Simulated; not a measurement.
# The substitutional impurity Sb_Si in SiC (P6_3mc) at charge −1, part 2 of 2

One charge state (−1) of a substitutional impurity in SiC (P6_3mc), run in a cell of 108 host atoms with 1 Si taken out and 1 Sb put in.

Plane-wave PAW DFT, r2SCAN; relaxation and single points of a defect supercell at fixed charge in a uniform background.

So far: Set-up; Relaxing the atoms, r2SCAN.

## (3) Single point

Level of this step: plane-wave PAW DFT, r2SCAN; single point of a charged defect supercell on the structure relaxed with r2SCAN; PAW set soft_1.

The relaxed structure is kept and the sampling changed to a 2×2×2 shifted mesh. This run also reports how far each state near the gap is spread, and the spin density at the nuclei.

The sampling is now a 2×2×2 shifted mesh.

qm1_M2.point/input.yaml reads:

```yaml
crystal:
  checkpoint: "../qm1_M2.relax.run"
  host: checkpoint
total_charge: -1
basis:
  ecutwfc: 500
  xc_grid: 2
hamiltonian:
  xc: r2scan
  pseudopotentials: { kind: paw, paw: { folder: soft_1 } }
kpoints:
  mp_grid: { grid: [2, 2, 2], shift: [0.5, 0.5, 0.5] }
magnetization:
  spin_polarized: true
  initial_magnetization: 2
  spin_locking: { lock_magnetization: hard }
scf:
  occupations: { method: fermi_dirac, width: 0.01 }
  max_iter: 60
output:
  forces: true
  eigenvalues: true
  charged_corrections:
    epsilon: [7.09, 7.09, 7.35]
    static_epsilon: [10.43, 10.43, 10.95]
    defect_position: [0.666667, 0.666667, 0.499722]
  eigenstates: { localisation: true }
  populations: true
  efg: {}
  band_densities: [{ bands: [v1, v1] }, { bands: [c1, c1] }]
  write_density: true
  write_potential: true
  volumetric_format: npy
  elf: true
checkpoint:
  read: "../qm1_M2.relax.run"
  write: "../qm1_M2.point.run"
  compress: false
  write_wavefunctions: false
  write_every: 100000
```

Command:

```
dft run input.yaml --threads 4 --pin off --max-ram 15073MiB --backend cpu --events-out ev --progress --plain --runs-dir out
```

Numbers of over 12 decimals in the logs are rounded to 6 here.

The log of the run:

```text
[...]
crystal.checkpoint: the structure is that of <dir>, a `relax` run, at its step 6: its result, under r2scan at a charge of -1 e; 108 atoms read, 0 with a starting moment; crystal.structure_sha256 for this input is
Sb: output.efg is read without spin–orbit coupling, which moves field gradients at and beside such atoms by some per cent and up to a factor of two; PAW files take it under magnetization.noncollinear and magnetization.spin_orbit
[...]
Crystal: 108 atoms, lattice volume = 1116.095 Å³
Basis set: ecut = 500 eV, 28399 PW (Γ), exchange–correlation on 144×144×240 points (8 copies of the dense FFT grid, shifted against one another)
Bands: 331, of which v1, the nominal top of the filled ones, is band 222 counted from 1 (221 counted from 0)
Symmetry: 1 space group operations
[...]
k-points: 4 of 8 (time reversal used)
[...]
Stability of the state it starts from, as read at its close in the collinear treatment: not read, because the mixer in use, unlike msr1, does not test its closes by its own steps (another_mixer); its run was given moments
Starting moments: Σ|m| = 2 μB on 108 of 108 sites; this step starts from the density that it was given
[...]
SCF iter  11: F=-53974.628670 eV  HF=-53974.628670 eV  |F-HF|=3.19e-9  |Δ(HF+E_count)|=   6.49e-9  Δρ=5.60e-7 (↑5.60e-7 ↓5.22e-7)  dr2=9.36e-9  dr2_τ=3.89e-11  dr2_m=2.57e-10  M=2.000 μB ∫|m|=2.051 μB  ethr=7.57e-12  ⟨swp⟩=7.4  Hψ=12866  notcnv=0
SCF 1 converged in 11 iterations: F = -53974.628670 eV  dr2 = 9.36e-9
[...]
this state was not tested for a lower state beside it, because the mixer in use, unlike msr1, does not test its closes by its own steps (another_mixer; see scf.mixing.algorithm and scf.lower_state_search)
SCF converged after 11 iterations
Magnetization: 2.0000 μB (223.0000 up, 221.0000 down)
Absolute magnetization: 2.0574 μB (∫|ρ↑−ρ↓|, with the PAW one-centre terms)
[...]
Per-site moments (μB) at R_I (Å): [(0.00306009, 0.775469), (0.00412242, 0.775522), (0.00655804, 0.774888), [... 105 left out ...]
Free energy (F): -53974.628670 eV
[...]
Internal energy: -53974.628670 eV  (E = F + TS)
E sigma→0 (E₀):  -53974.628670 eV
Entropy (-TS):   -0.000000 eV (-0.000 meV/atom)
Fermi energy:    12.269194 (↑ 12.461404, ↓ 10.884907) eV
[...]
--- Forces (eV/Å), atoms counted from 1 ---
  atom   1  Si     0.04099507    -0.01858190     0.06229564
  atom   2  Si    -0.04196273     0.02659216     0.01041913
  [... 2 atoms left out ...]
  atom   5  Si     0.11845432    -0.02552133     0.07950493
  [... 23 atoms left out ...]
  atom  29  Si     0.03772652    -0.04232860     0.02907258
  [... 23 atoms left out ...]
  atom  53  Si     0.07538970    -0.10269032     0.07528355
  [... 5 atoms left out ...]
  atom  59  C      0.04017160     0.13156781    -0.01274223
  [... 11 atoms left out ...]
  atom  71  C     -0.05214105     0.07008098    -0.01321407
  [... 5 atoms left out ...]
  atom  77  Si     0.03672155    -0.03240125     0.05160676
  [... 11 atoms left out ...]
  atom  89  Si     0.04636775    -0.03253123     0.03329805
  [... 11 atoms left out ...]
  atom 101  Sb     0.05717481    -0.04852108     0.07290594
  [... 2 atoms left out ...]
  atom 104  C      0.15733349    -0.07994367    -0.04224650
  [... 2 atoms left out ...]
  atom 107  C     -0.07894982    -0.05584295    -0.01967509
  [... 1 atom left out ...]
  max |Σ_I F_I| component: 2.83e-2 eV/Å
--- PAW observables at the nuclei: V_zz in 10²¹ V/m², potentials from the cell's mean, atoms counted from 1 ---
  [... 8 lines on atoms farther from the defect left out ...]
  atom   5  Si V_zz =    -0.946300   η = 0.7581   by run symmetry: allowed
            electrostatic potential = -1361.668650 V   contact ρ = 12850.635545 e/Å³   contact ρ_s (e/Å³): all electrons +0.022012, valence +0.021154
  [... 46 lines on atoms farther from the defect left out ...]
  atom  29  Si V_zz =    -0.855526   η = 0.5538   by run symmetry: allowed
[...]
atom  53  Si V_zz =    -0.929625   η = 0.7505   by run symmetry: allowed
[...]
atom  59  C  V_zz =    +2.088608   η = 0.0464   by run symmetry: allowed
[...]
atom  71  C  V_zz =    +1.976375   η = 0.0487   by run symmetry: allowed
[...]
atom  77  Si V_zz =    -0.944649   η = 0.7246   by run symmetry: allowed
[...]
atom  89  Si V_zz =    -0.841218   η = 0.5920   by run symmetry: allowed
[...]
atom 101  Sb V_zz =    -0.618715   η = 0.5157   by run symmetry: allowed
[...]
atom 104  C  V_zz =    +2.201805   η = 0.0264   by run symmetry: allowed
[...]
atom 107  C  V_zz =    +2.090414   η = 0.0452   by run symmetry: allowed
[...]
F Makov-Payne    = n/a  (the rows are of the electrons' constant alone; dft place-levels tells what screens the charge)
[...]
--- Band table (eV; the first three rows and the last of 8) ---
[...]
[... further k-points left out ...]
--- Löwdin populations: 108 sites ---
  site symbol       q [e]    m [muB]
     0     Si      2.9420     0.0142
     1     Si      2.9461     0.0175
  [... 2 atoms left out ...]
     4     Si      2.9646     0.0277
  [... 23 atoms left out ...]
    28     Si      2.9673     0.0289
  [... 23 atoms left out ...]
    52     Si      2.9646     0.0277
  [... 5 atoms left out ...]
    58      C      4.9946     0.0214
  [... 11 atoms left out ...]
    70      C      4.9966     0.0174
  [... 5 atoms left out ...]
    76     Si      2.9662     0.0286
  [... 11 atoms left out ...]
    88     Si      2.9675     0.0289
  [... 11 atoms left out ...]
   100     Sb     13.4745     0.0452
  [... 2 atoms left out ...]
   103      C      4.9924     0.0092
  [... 2 atoms left out ...]
   106      C      4.9948     0.0213
  [... 1 atom left out ...]
  spilling = 0.010529 (of n_electrons = 444.000000)
--- Band densities, each state counted as filled ---
  window                                       electrons  max residual (eV)  cut levels
  bands: [v1, v1]                    1.000000 + 1.000000             1.1e-4           0
  bands: [c1, c1]                    1.000000 + 1.000000             1.1e-4           0
```

Run time: 12 min. Hardware: 4 threads of Arm Neoverse V1, shared host; peak memory 9.1 GiB.

Under r2SCAN at a 2×2×2 shifted mesh the largest force component on this structure is 0.16 eV/Å, so it isn't at rest in these settings.

States next to the filling edge at the first k-point, on the run's own zero (eigenstates.tsv). The participation number counts the atoms that a state is spread over, of 108; bands count from 0.

| spin | band | energy (eV) | occupation | participation | largest share on | share |
| --- | --- | --- | --- | --- | --- | --- |
| down | 215 | 8.844 | 1.00 | 66.9 | C72 | 0.03 |
| down | 216 | 8.949 | 1.00 | 72.7 | C44 | 0.03 |
| down | 217 | 9.079 | 1.00 | 79.1 | C9 | 0.02 |
| down | 218 | 9.097 | 1.00 | 75.6 | C43 | 0.02 |
| down | 219 | 9.194 | 1.00 | 75.1 | C19 | 0.02 |
| down | 220 | 9.325 | 1.00 | 79.7 | C36 | 0.02 |
| down | 221 | 12.384 | 0.00 | 93.8 | Sb101 | 0.02 |
| down | 222 | 12.423 | 0.00 | 97.9 | Sb101 | 0.02 |
| down | 223 | 12.702 | 0.00 | 96.4 | Sb101 | 0.02 |
| down | 224 | 12.724 | 0.00 | 91.1 | Si16 | 0.02 |
| down | 225 | 13.006 | 0.00 | 101.8 | Sb101 | 0.02 |
| up | 217 | 9.064 | 1.00 | 79.0 | C9 | 0.02 |
| up | 218 | 9.082 | 1.00 | 75.5 | C43 | 0.02 |
| up | 219 | 9.177 | 1.00 | 74.7 | C19 | 0.02 |
| up | 220 | 9.312 | 1.00 | 79.5 | C36 | 0.02 |
| up | 221 | 12.274 | 1.00 | 88.8 | Sb101 | 0.02 |
| up | 222 | 12.318 | 1.00 | 93.7 | Sb101 | 0.02 |
| up | 223 | 12.605 | 0.00 | 93.7 | Si88 | 0.02 |
| up | 224 | 12.631 | 0.00 | 86.7 | Si64 | 0.02 |
| up | 225 | 12.919 | 0.00 | 100.2 | Sb101 | 0.02 |
| up | 226 | 13.386 | 0.00 | 93.7 | Sb101 | 0.03 |
| up | 227 | 13.510 | 0.00 | 92.7 | Sb101 | 0.03 |

Under r2SCAN at the first k-point of a 2×2×2 shifted mesh, the highest filled state is spin up, spread over 94 of 108 atoms, and the lowest empty one, 0.07 eV above it, is spin down, spread over 94 of 108 atoms.

Löwdin populations of the atoms near the centre, and their excess over far atoms of the same element, which can also hold differences between inequivalent host sites (the log counts sites from 0):

```
 atom  distance from the centre (Å)  electrons  excess
Sb101                          0.01     13.474       -
  C71                          2.05      4.997   0.012
 C107                          2.06      4.995   0.010
  C59                          2.06      4.995   0.010
 C104                          2.07      4.992   0.008
 Si89                          3.12      2.968   0.015
 Si29                          3.12      2.967   0.014
  Si5                          3.12      2.965   0.012
```

The atoms' spheres hold 0.40 of the 2 μB, none over 0.01 μB.

Isotropic hyperfine couplings from the contact spin densities (Fermi contact term with core polarisation, no dipolar part), the largest:

```csv
atom,isotope,distance from the centre (Å),contact spin density (e/Å³),A (MHz)
C59,13C,2.06,0.294,24.5
C107,13C,2.06,0.294,24.5
C71,13C,2.05,0.268,22.3
Sb101,121Sb,0.01,0.221,17.7
C47,13C,4.75,0.185,15.4
C35,13C,4.75,0.184,15.4
C23,13C,3.61,0.182,15.1
C83,13C,3.61,0.181,15.1
C11,13C,4.75,0.176,14.7
C93,13C,3.62,0.173,14.4
```

Spin density in the ac plane at fractional y = 0.667, through the centre, with atoms of Si and C and Sb within 0.45 Å of it.

Ten even steps from '0' (-0.03 × 1e-2 e/Å³) to '9' (1.09 × 1e-2 e/Å³), each cell a mean:
```
01111111001111111001111111
11111111111111111111111111
21000000121000000221000001
32101001331011002321010012
00123210000123210000133110
00023210000123210000133200
00011110000012110000012110
33210123333310134433200234
66521256776521368887411466
65310135665200258996300245
43200012553100014553100013
12332211112332102332222210
12433332113433311322443321
11111112111122211012222111
20000001210000114520000012
31111112321000013420001113
01123211011222211211122110
00122200000122100000122100
01111000001111000011111000
33210123333200123333200223
54420245554311355555311345
43210023443200134443200134
32000012331000013321000023
00011111100011111100011111
```
Columns run along a (9.2 Å), rows up along c (15.1 Å). Atoms in or near the plane, at fractional coordinates: Si at (0.00, 0.50), Si at (0.00, 0.00), C at (0.00, 0.87), C at (0.00, 0.37), Si at (0.33, 0.50), Si at (0.33, 0.00), C at (0.34, 0.87), C at (0.33, 0.37), Sb at (0.67, 0.50), Si at (0.67, 0.00), C at (0.67, 0.87), C at (0.66, 0.36).

ELF in the ac plane at fractional y = 0.667, through the centre, with atoms of Si and C and Sb within 0.45 Å of it. It is the smooth field of the valence electrons, not physical close to the nuclei.

Ten even steps from '0' (0.03) to '9' (0.90), each cell a mean:
```
54443343443433443544433434
99620158998410269997300379
36852477337742586358733685
47974688558964797469844896
45432345545432345455433445
00135420000245310000355300
01478851001589740002688620
02599972003799851014899841
01245531001345420002455310
01234321001233211111233311
24666664225665543223456653
33787884325776520002466763
53443443443332321012322344
99620158998410245655201479
36752577347742576467523774
48973698558854796259845886
45432345455432456566423455
00145420000245310000254200
01478851001588730002688620
02699962003799851014899840
01245531001355420002455420
01234321001234321011344310
24666665225666664236666653
34787885335887873336877863
```
Columns run along a (9.2 Å), rows up along c (15.1 Å). Atoms in or near the plane, at fractional coordinates: Si at (0.00, 0.50), Si at (0.00, 0.00), C at (0.00, 0.87), C at (0.00, 0.37), Si at (0.33, 0.50), Si at (0.33, 0.00), C at (0.34, 0.87), C at (0.33, 0.37), Sb at (0.67, 0.50), Si at (0.67, 0.00), C at (0.67, 0.87), C at (0.66, 0.36).

Electrostatic potential energy in the ac plane at fractional y = 0.667, through the centre, with atoms of Si and C and Sb within 0.45 Å of it. With pseudopotentials it is smooth inside the atoms' cores, unlike the true potential.

Values in eV, 13 rows by 16 columns, each cell a mean:
```
-11   0  11  10  -5 -11  -5   9  11   1 -10  -9   6  11   7  -9
-26   1   7   8  -6 -27  -9   8   7   3 -24 -19   7   7   8 -16
  8   9   4   6  10   8  10   6   4   9   9   9   8   4   8  10
 13  11   7   8  12  13  12   8   7  11  13  13  10   6   9  12
 11   9   3   4  10  12  10   5   3   9  11  11   7   3   7  11
  0   8  10  10   5  -1   6  10  10   4  -6  -4   7  10  10   3
-16 -10   9   6 -18 -15 -15   7   7 -17 -30 -29  -8   9   3 -20
-13   6  11  10  -1 -14   1  11  10   4 -12  -7   8  11   9  -8
-11   5   2   4  -2 -13   0   4   3   1 -18 -11   6   2   5  -8
 13  12   9  10  12  13  12   9   9  12  13  13  11   8  10  13
 12   9   2   4  10  12  10   4   2   9  12  11   7   1   7  12
 10  10   8   9  11  10  10   9   8  10  11  11  10   8  10  11
-11  -3   9   8  -8 -11  -9   7   9  -2 -12 -12   4   9   5 -12
```
Columns run along a (9.2 Å; values clipped at the 3rd and 97th percentile), rows up along c (15.1 Å). Atoms in or near the plane, at fractional coordinates: Si at (0.00, 0.50), Si at (0.00, 0.00), C at (0.00, 0.87), C at (0.00, 0.37), Si at (0.33, 0.50), Si at (0.33, 0.00), C at (0.34, 0.87), C at (0.33, 0.37), Sb at (0.67, 0.50), Si at (0.67, 0.00), C at (0.67, 0.87), C at (0.66, 0.36).

From the caveats of place-levels on the r2SCAN run of this state at a 2×2×2 shifted mesh, each cut to its opening words:

- charge −1 (2 μB): it parts from the run at its places by a charge that spreads by about 3.5 Å along one vector (1.4 Å or more is wide), by its potential at epsilon [7.09, 7.09, [...]
- charge −1 (2 μB): its alignment with the host at atomic sites is doubtful: the mean over the far sites moves by -0.1430 eV from their farther parts to their nearer, more than [...]
- charge −1 (2 μB): its sublattices stand up to 0.0212 Å off the host's, which by the two runs' forces adds about +0.03 eV to its energy against the host's, and moves the band [...]
- charge −1 (2 μB): its moments are held at its close (magnetization.spin_locking), by a field of 0.051 eV a Bohr magneton, and its energy and levels are of the state that this [...]
- charge −1 (2 μB): flagged: stability check not made

## (4) Outcome

| Quantity | Value |
| --- | --- |
| charge | −1 |
| total moment | 2.00 μB, locked in the input |
| energy over the lowest state of this charge, uncorrected | 0.02 eV |
| energy gained in the first finished relaxation of this state as set up | 5.67 eV, from the randomly displaced start |
| largest displacement from the ideal sites | 0.18 Å |
| neighbours of Sb101 | C 2.05, C 2.06, C 2.06, C 2.07, Si 3.11, Si 3.11, Si 3.12, Si 3.12, Si 3.13, Si 3.13, Si 3.14, Si 3.14, Si 3.14, Si 3.15 Å |
| move of Sb101 off its site | 0.00 Å |
| highest filled state at the first k-point | spin up, spread over 94 of 108 atoms |
| lowest empty state at the first k-point | 0.07 eV above it, spin down, spread over 94 of 108 atoms |

In words: At charge −1 the cell relaxes by 5.67 eV from its start (a figure that depends in part on that start) in its first finished relaxation; after the last one (r2SCAN) atoms stand up to 0.18 Å from the ideal sites; at the first k-point the highest filled state is spread over 94 of 108 atoms and the lowest empty one lies 0.07 eV above it. place-levels (r2SCAN) holds charge −1 at 0 μB (lowest) and 2 μB (0.02 eV over the lowest), and puts (0/−1) at 2.44 eV (with band filling) above the valence top, with a gap of 2.37 eV. Another run of this charge, with another spin or start, lies 0.02 eV lower under r2SCAN at a 2×2×2 shifted mesh, a margin that sampling or further relaxation can turn. The energy fell by 5.668 eV from the randomly displaced start; against the sites as typed, C104 ends farthest off, by 0.18 Å, once the mean shift is taken out. Under r2SCAN the spin or a carrier reads as spread out; as far as it is, those hyperfine couplings shrink as the cell grows and aren't those of a centre alone. What this leaves open: r2SCAN makes the gap too small and tends to spread out bound carriers; spin–orbit coupling, which can matter with heavy atoms, is left out; force components of up to 0.16 eV/Å remain in a run at the final settings.

[Logs are printed without paths, hosts, clocks, repeated set-up lines and the standing remarks that a program may print on its own settings, such as how far it seeks lower states.]

[Hosts, paths, dates, database ids (printed as entryN), source tags and the programs' standing remarks are cut or masked in the printed files.]

[A defect's name tells the site on which it was built; relaxed atoms can leave that site.]

[For some hosts the program warned that the k-mesh of the response run may be too coarse for force constants and the static dielectric constant; such warnings are not shown here.]
